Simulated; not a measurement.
# CeSiI: parallel and opposed starts

A self-consistent run ends on one state, which hangs on the start. Several orders of CeSiI are therefore started and their energies compared.

Calculated with an electronic-structure code; PBE with U = 6 eV on Ce f; plane-wave spin-polarised DFT, collinear, default PAW files, self-consistent single point.

In doubt: a part-filled 4f shell, where there is one, can sit in one of many states, so energies may not be the lowest and differences between runs may mislead.

## Step 1: The structure

Symmetry: P-3m1, No. 164, trigonal system. Conventional cell: a = 4.198 Å, b = 4.198 Å, c = 12.168 Å, α = 90.00°, β = 90.00°, γ = 120.00°. Nearest to Ce lie 6 Si at 3.11 to 3.19 Å and 3 I at 3.25 Å. Nearest to Si lie 3 Si at 2.43 Å and 6 Ce at 3.11 to 3.19 Å. I has 3 Ce at 3.25 Å nearest. Farther neighbours and most contacts between anions are not listed.

## Step 2: Start 1: ferro ++

The density is converged from the given moments; the state reached depends on that start.

All moments start parallel, the simplest order.

File input.yaml:

```yaml
crystal:
  lattice:
    - [4.1976715464, 0.0, 0.0]
    - [-2.0988357732, 3.635290196, 0.0]
    - [0.0, 0.0, 12.16839672]
  atoms:
    - { symbol: Ce, position: [0.0, 0.0, 0.835244], spin: 1.0 }
    - { symbol: Ce, position: [0.0, 0.0, 0.164756], spin: 1.0 }
    - { symbol: Si, position: [0.33333333, 0.66666667, 0.99491056] }
    - { symbol: Si, position: [0.66666667, 0.33333333, 0.00508944] }
    - { symbol: I, position: [0.33333333, 0.66666667, 0.34240298] }
    - { symbol: I, position: [0.66666667, 0.33333333, 0.65759702] }
magnetization:
  spin_polarized: true
kpoints:
  mp_grid: { grid: [8, 8, 4] }
hamiltonian:
  xc: pbe
  hubbard: { sites: [{ species: Ce, l: f, u_eff: 6.0 }] }
scf:
  occupations: { method: fermi_dirac, width: 0.1 }
checkpoint:
  write: ground.run
  compress: false
  write_wavefunctions: false
  write_every: 100000
```

On the command line:

```console
dft run input.yaml --threads 4 --pin off --max-ram 8192MiB --backend cpu --events-out ev --progress --plain --runs-dir out
```

Numbers of over 12 decimals in the logs are rounded to 6 here.

Output:

```text
Ce: projections on atomic orbitals take those of the free atom [Kr 4d10] 4f1 5s2 5p6 5d1 6s2, of charge +0.00 (hamiltonian.pseudopotentials.projection_atoms); the dataset's partial waves leave at most 1.4e-5 of an orbital's norm unspanned inside its sphere
Si: projections on atomic orbitals take those of the free atom [Ne] 3s2 3p2, of charge +0.00 (hamiltonian.pseudopotentials.projection_atoms); the dataset's partial waves leave at most 6.1e-8 of an orbital's norm unspanned inside its sphere
I: projections on atomic orbitals take those of the free atom [Kr] 4d10 5s2 5p5, of charge +0.00 (hamiltonian.pseudopotentials.projection_atoms); the dataset's partial waves leave at most 9.4e-6 of an orbital's norm unspanned inside its sphere
band count auto-derived: 52 (N_el = 66.0; filled up to band 33; 41 by the electrons, moments and atoms)
Engine: dft, aarch64-unknown-linux-gnu
Pseudopotentials: kind: paw
Pseudopotential: Ce, paw, valence charge 12, recommended cutoff 420 eV (normal), Ce.paw
Pseudopotential: Si, paw, valence charge 4, recommended cutoff 420 eV (normal), Si.paw
Pseudopotential: I, paw, valence charge 17, recommended cutoff 420 eV (normal), I.paw
Functional definition: PBE
  parameter kappa = 0.804
  parameter beta = 0.066725
  exchange = pbe_x(kappa = kappa, mu = beta*pi^2/3)
  correlation = pbe_c(beta = beta)
Crystal: 6 atoms, lattice volume = 185.687 Å³
Basis set: ecut = 420 eV, 3599 PW (Γ)
Bands: 57, of which v1, the nominal top of the filled ones, is band 33 counted from 1 (32 counted from 0)
Symmetry: 12 space group operations
Space group: P-3m1 (ITA 164), of the structure as read, at distance tolerance 5.7e-5 Å
Magnetic group: BNS 164.85 (UNI 1315), of the structure as read, at distance tolerance 5.7e-5 Å
k-points: 35 of 256
Non-local potential: Ce, projectors of the file, l = 0: 3, l = 1: 2, l = 2: 2, l = 3: 3
Non-local potential: Si, projectors of the file, l = 0: 2, l = 1: 2, l = 2: 2
Non-local potential: I, projectors of the file, l = 0: 2, l = 1: 2, l = 2: 2, l = 3: 2
PAW form: soft (Blöchl's): semilocal exchange-correlation on the pseudo side does not see the compensation charge
PAW one-centre angular grid: Ce, 590 points (default); XC on 64 Gauss nodes
PAW one-centre angular grid: Si, 110 points (default); XC on 64 Gauss nodes
PAW one-centre angular grid: I, 590 points (default); XC on 64 Gauss nodes
Initial density: superposition of atomic densities (chi_scale 0.1, normalization cell, long waves kept whole (reshape's long-wave potential 2.89 eV rms))
Initial wavefunctions: pseudopotential atomic-orbital guess
Functional: x = pbe(κ = 0.804, μ = 0.219515), c = pbe(β = 0.066725)
SCF iter   1: F=—  HF=-29512.029898 eV  |F-HF|=—  |Δ(HF+E_count)|=         —  Δρ=1.01e-1 (↑8.24e-2 ↓1.01e-1)  dr2=8.62e2  dr2_m=1.10e0  M=2.258 μB ∫|m|=2.280 μB  β_m=0.30  ethr=3.10e-3  ⟨swp⟩=8.0  Hψ=20955  notcnv=0  defer=106
preconditioner: auto → Kerker (q_TF=auto, 2.296 Å⁻¹)  [metal: Δε(μ)=0.024 eV  Ē_g=7.541 eV  σ=0.100 eV  W_gap=0.06  n_scr=38 (ndim 8)  ℏωp=14.8 eV  f_vac=0.055  D(μ)=6.46/eV (n_scr^D=50)]
spin=Collinear: Kerker preconditioning applied to the charge; magnetization (m = ρ↑ − ρ↓) channel mixes plain (no charge-response kernel on spin).
SCF iter   2: F=—  HF=-29479.996772 eV  |F-HF|=—  |Δ(HF+E_count)|=    3.20e1  Δρ=6.95e-2 (↑5.60e-2 ↓6.95e-2)  dr2=4.56e2  dr2_m=5.46e-1  M=2.111 μB ∫|m|=2.171 μB  β_m=0.63  ethr=3.10e-3  ⟨swp⟩=2.2  Hψ=8697  notcnv=0
SCF iter   3: F=—  HF=-29456.798934 eV  |F-HF|=—  |Δ(HF+E_count)|=    2.32e1  Δρ=2.15e-2 (↑2.15e-2 ↓2.11e-2)  dr2=1.05e1  dr2_m=2.68e-3  M=1.973 μB ∫|m|=2.074 μB  β_m=0.78  ethr=3.10e-3  ⟨swp⟩=3.8  Hψ=11791  notcnv=0
SCF iter   4: F=—  HF=-29454.791496 eV  |F-HF|=—  |Δ(HF+E_count)|=    2.01e0  Δρ=8.74e-3 (↑8.74e-3 ↓8.73e-3)  dr2=5.74e0  dr2_m=1.50e-4  M=1.978 μB ∫|m|=2.089 μB  β_m=0.89  ethr=3.10e-3  ⟨swp⟩=3.0  Hψ=8246  notcnv=0
SCF iter   5: F=—  HF=-29453.866710 eV  |F-HF|=—  |Δ(HF+E_count)|=   9.25e-1  Δρ=4.56e-3 (↑4.56e-3 ↓4.56e-3)  dr2=2.56e0  dr2_m=5.29e-4  M=1.985 μB ∫|m|=2.095 μB  β_m=0.94  ethr=3.10e-3  ⟨swp⟩=4.7  Hψ=8190  notcnv=0  defer=6
SCF iter   6: F=—  HF=-29453.638998 eV  |F-HF|=—  |Δ(HF+E_count)|=   2.28e-1  Δρ=4.02e-3 (↑3.96e-3 ↓4.02e-3)  dr2=8.31e-1  dr2_m=5.58e-5  M=1.992 μB ∫|m|=2.098 μB  β_m=0.97  ethr=3.10e-3  ⟨swp⟩=4.9  Hψ=7661  notcnv=0  defer=13
SCF iter   7: F=—  HF=-29453.574103 eV  |F-HF|=—  |Δ(HF+E_count)|=   6.49e-2  Δρ=1.25e-3 (↑1.24e-3 ↓1.25e-3)  dr2=9.61e-2  dr2_m=2.13e-6  M=1.995 μB ∫|m|=2.094 μB  β_m=0.99  ethr=1.26e-3  ⟨swp⟩=5.0  Hψ=6857  notcnv=0  defer=18
SCF iter   8: F=—  HF=-29453.596953 eV  |F-HF|=—  |Δ(HF+E_count)|=   2.28e-2  Δρ=5.11e-4 (↑5.11e-4 ↓4.67e-4)  dr2=3.96e-3  dr2_m=2.77e-5  M=2.011 μB ∫|m|=2.103 μB  β_m=0.99  ethr=1.46e-4  ⟨swp⟩=4.9  Hψ=7265  notcnv=0  defer=11
SCF iter   9: F=—  HF=-29453.603538 eV  |F-HF|=—  |Δ(HF+E_count)|=   6.58e-3  Δρ=2.63e-4 (↑2.63e-4 ↓2.17e-4)  dr2=4.89e-4  dr2_m=2.00e-5  M=2.026 μB ∫|m|=2.117 μB  β_m=1.00  ethr=5.99e-6  ⟨swp⟩=3.3  Hψ=7121  notcnv=0  defer=4
SCF iter  10: F=—  HF=-29453.603777 eV  |F-HF|=—  |Δ(HF+E_count)|=   2.39e-4  Δρ=7.97e-5 (↑7.97e-5 ↓7.48e-5)  dr2=6.20e-5  dr2_m=2.16e-6  M=2.029 μB ∫|m|=2.121 μB  β_m=0.97  ethr=7.40e-7  ⟨swp⟩=2.3  Hψ=7050  notcnv=0  defer=3
Symmetry: 4 space group operations
k-points: 78 of 256
Initial density: handed on by an earlier stage of this run
[...]
iteration 1: the SCF starts in the orbital order of the open f shells that the search before it chose, by its bands or by converging an SCF in each of two, with that order's moments; the next order that was found lies 0.7 meV higher
preconditioner: auto → Kerker (q_TF=auto, 2.296 Å⁻¹)  [metal: Δε(μ)=0.131 eV  Ē_g=10.683 eV  σ=0.100 eV  W_gap=0.32  n_scr=38 (ndim 8)  ℏωp=17.7 eV  f_vac=0.076  D(μ)=1.25/eV (n_scr^D=4)]
spin=Collinear: Kerker preconditioning applied to the charge; magnetization (m = ρ↑ − ρ↓) channel mixes plain (no charge-response kernel on spin).
[...]
SCF iter   3: F=—  HF=-29453.627687 eV  |F-HF|=—  |Δ(HF+E_count)|=   3.21e-4  Δρ=6.46e-4 (↑3.35e-4 ↓6.46e-4)  dr2=1.02e-2  dr2_m=1.84e-4  M=2.023 μB ∫|m|=2.180 μB  β_m=0.65  ethr=1.52e-6  ⟨swp⟩=1.6  Hψ=9055  notcnv=0
SCF iter   4: F=—  HF=-29453.626713 eV  |F-HF|=—  |Δ(HF+E_count)|=   9.74e-4  Δρ=1.43e-4 (↑1.26e-4 ↓1.43e-4)  dr2=1.45e-3  dr2_m=3.95e-6  M=2.021 μB ∫|m|=2.185 μB  β_m=0.82  ethr=1.52e-6  ⟨swp⟩=2.0  Hψ=12642  notcnv=0
SCF iter   5: F=—  HF=-29453.626482 eV  |F-HF|=—  |Δ(HF+E_count)|=   2.30e-4  Δρ=7.84e-5 (↑6.05e-5 ↓7.84e-5)  dr2=2.26e-4  dr2_m=1.88e-6  M=2.021 μB ∫|m|=2.185 μB  β_m=0.91  ethr=1.52e-6  ⟨swp⟩=1.7  Hψ=9157  notcnv=0
SCF iter   6: F=—  HF=-29453.626457 eV  |F-HF|=—  |Δ(HF+E_count)|=         —  Δρ=2.66e-5 (↑2.61e-5 ↓2.66e-5)  dr2=2.79e-5  dr2_m=4.82e-8  M=2.021 μB ∫|m|=2.184 μB  β_m=0.91  ethr=3.43e-7  ⟨swp⟩=2.2  Hψ=10203  notcnv=0
Mixer restart at iter 6: flushing history
SCF iter   7: F=—  HF=-29453.626464 eV  |F-HF|=—  |Δ(HF+E_count)|=   6.33e-6  Δρ=1.66e-5 (↑1.64e-5 ↓1.66e-5)  dr2=1.85e-5  dr2_m=7.37e-9  M=2.021 μB ∫|m|=2.184 μB  β_m=0.96  ethr=4.23e-8  ⟨swp⟩=1.3  Hψ=9261  notcnv=0
SCF iter   8: F=—  HF=-29453.626468 eV  |F-HF|=—  |Δ(HF+E_count)|=   4.72e-6  Δρ=8.57e-6 (↑8.57e-6 ↓8.43e-6)  dr2=7.88e-6  dr2_m=1.05e-9  M=2.021 μB ∫|m|=2.184 μB  β_m=0.91  ethr=2.80e-8  ⟨swp⟩=2.0  Hψ=10853  notcnv=0
SCF iter   9: F=—  HF=-29453.626468 eV  |F-HF|=—  |Δ(HF+E_count)|=   4.58e-8  Δρ=4.73e-6 (↑4.73e-6 ↓4.73e-6)  dr2=2.69e-6  dr2_m=1.53e-9  M=2.021 μB ∫|m|=2.184 μB  β_m=0.96  ethr=1.19e-8  ⟨swp⟩=2.1  Hψ=10961  notcnv=0
SCF iter  10: F=—  HF=-29453.626468 eV  |F-HF|=—  |Δ(HF+E_count)|=   3.30e-7  Δρ=1.70e-6 (↑1.68e-6 ↓1.70e-6)  dr2=1.03e-7  dr2_m=2.62e-10  M=2.021 μB ∫|m|=2.184 μB  β_m=0.98  ethr=4.08e-9  ⟨swp⟩=2.0  Hψ=10921  notcnv=0
SCF iter  11: F=-29453.626468 eV  HF=-29453.626468 eV  |F-HF|=1.38e-9  |Δ(HF+E_count)|=   5.41e-9  Δρ=7.65e-7 (↑7.65e-7 ↓6.81e-7)  dr2=1.20e-8  dr2_m=6.90e-11  M=2.021 μB ∫|m|=2.184 μB  ethr=1.52e-10  ⟨swp⟩=3.7  Hψ=25651  notcnv=0
SCF 1 converged in 11 iterations: F = -29453.626468 eV  dr2 = 1.20e-8
  greatest PAW one-centre occupation: 0.999 electrons in one spin orbital (limit 2), on the I atom at site 5 (counted from 0), in its partial waves of l = 2
SCF converged after 21 iterations (10 of them in the search for the orbital order of the open f shells)
Magnetization: 2.0211 μB (34.0106 up, 31.9894 down)
Absolute magnetization: 2.1491 μB (∫|ρ↑−ρ↓|, with the PAW one-centre terms)
Spin contamination: 0.0585 ħ² per cell (⟨S²⟩ above its minimum at these occupations)
Per-site moments (μB) at R_I (Å): [(0.988688, 1.281295), (0.988688, 1.281295), (-0.00863317, 1.001010), (-0.00863317, 1.001010), (-0.00767268, 1.339599), (-0.00767268, 1.339599)]
Free energy (F): -29453.626468 eV
Harris-Foulkes:  -29453.626468 eV  (|F-HF|=1.38e-9)
Internal energy: -29453.579884 eV  (E = F + TS)
E sigma→0 (E₀):  -29453.603176 eV
Entropy (-TS):   -0.046584 eV (-7.764 meV/atom)
Fermi energy:    9.112750 eV
--- Per-component energies (eV) ---
  E_band       = -812.255735
  E_kinetic    = 1196.875968
  E_local      = -5215.181158  (includes V_loc(G=0)·N_el)
  E_nonlocal   = -207.306210
  E_hartree    = 2516.687304
  E_xc         = -812.631670
  E_vxc        = -845.841322  (∫ρ·V_xc dr)
  E_hubbard    = 0.462013  (on-site DFT+U / exact-exchange correction)
  E_vhub       = -5.468164  (the Hubbard potential's part of the band-sum identity)
  E_paw        = -21617.613335  (= ΣΔE_a)
  E_vpaw       = -768.709541  (= ΣTr[D̂ρ^β])
  E_aug_tail   = 0.000019  (compensation charges beyond the density's cutoff)
  E_ewald      = -5314.872814
  E_smearing   = -0.046584  (= −TS)
  E_closure    = 0.000000  (closes the sum)
  Σ components = -29453.626468   (vs F -29453.626468, Δ=0.00e0)
--- Band table (eV; the first three rows and the last of 156) ---
  k-point 0 ↑: bands = [... 29 lower, 6.7398, 6.8798, 6.9442, 7.8912, 8.3713, 8.6592, 8.7661, 10.0722, ... 20 higher]
  k-point 1 ↑: bands = [... 29 lower, 6.6921, 6.9061, 6.9698, 7.8688, 8.5052, 8.6552, 8.7614, 10.0642, ... 20 higher]
  k-point 2 ↑: bands = [... 29 lower, 6.6718, 6.9278, 6.9919, 7.8568, 8.6163, 8.6512, 8.7567, 10.0565, ... 20 higher]
  k-point 77 ↓: bands = [... 29 lower, 6.8847, 7.4503, 7.4537, 10.6070, 11.1172, 11.4359, 12.1087, 12.2773, ... 20 higher]
Occupation matrices written to <dir>
```

The job ended after 74 s (4 threads of Arm Neoverse V2, shared host; peak memory 1.6 GiB).

In the SCF lines HF is the Harris–Foulkes energy and dr2 the Hartree energy of the density residual, in eV; the loop may stop once dr2 is under the threshold and the program's other checks hold. Hψ counts applications of the Hamiltonian.

Site moment by atom:

```csv
atom,site moment (μB)
Ce1,0.989
Ce2,0.989
Si3,-0.009
Si4,-0.009
I5,-0.008
I6,-0.008
```

The run ends ferromagnetic, with moments up to 0.989 μB.

[end of part 1 of 3]

[Logs and program files are shortened in this print: banners, set-up blocks, solver, clock and traceback lines can be left out without a mark of their own.]

[Logs are printed without paths, hosts, clocks, repeated set-up lines and the standing remarks that a program may print on its own settings, such as how far it seeks lower states.]

[Hosts, paths, dates, database ids (printed as entryN), source tags and the programs' standing remarks are cut or masked in the printed files.]

[Where a cell is said to come from a database of computed structures, the database is the Materials Project.]
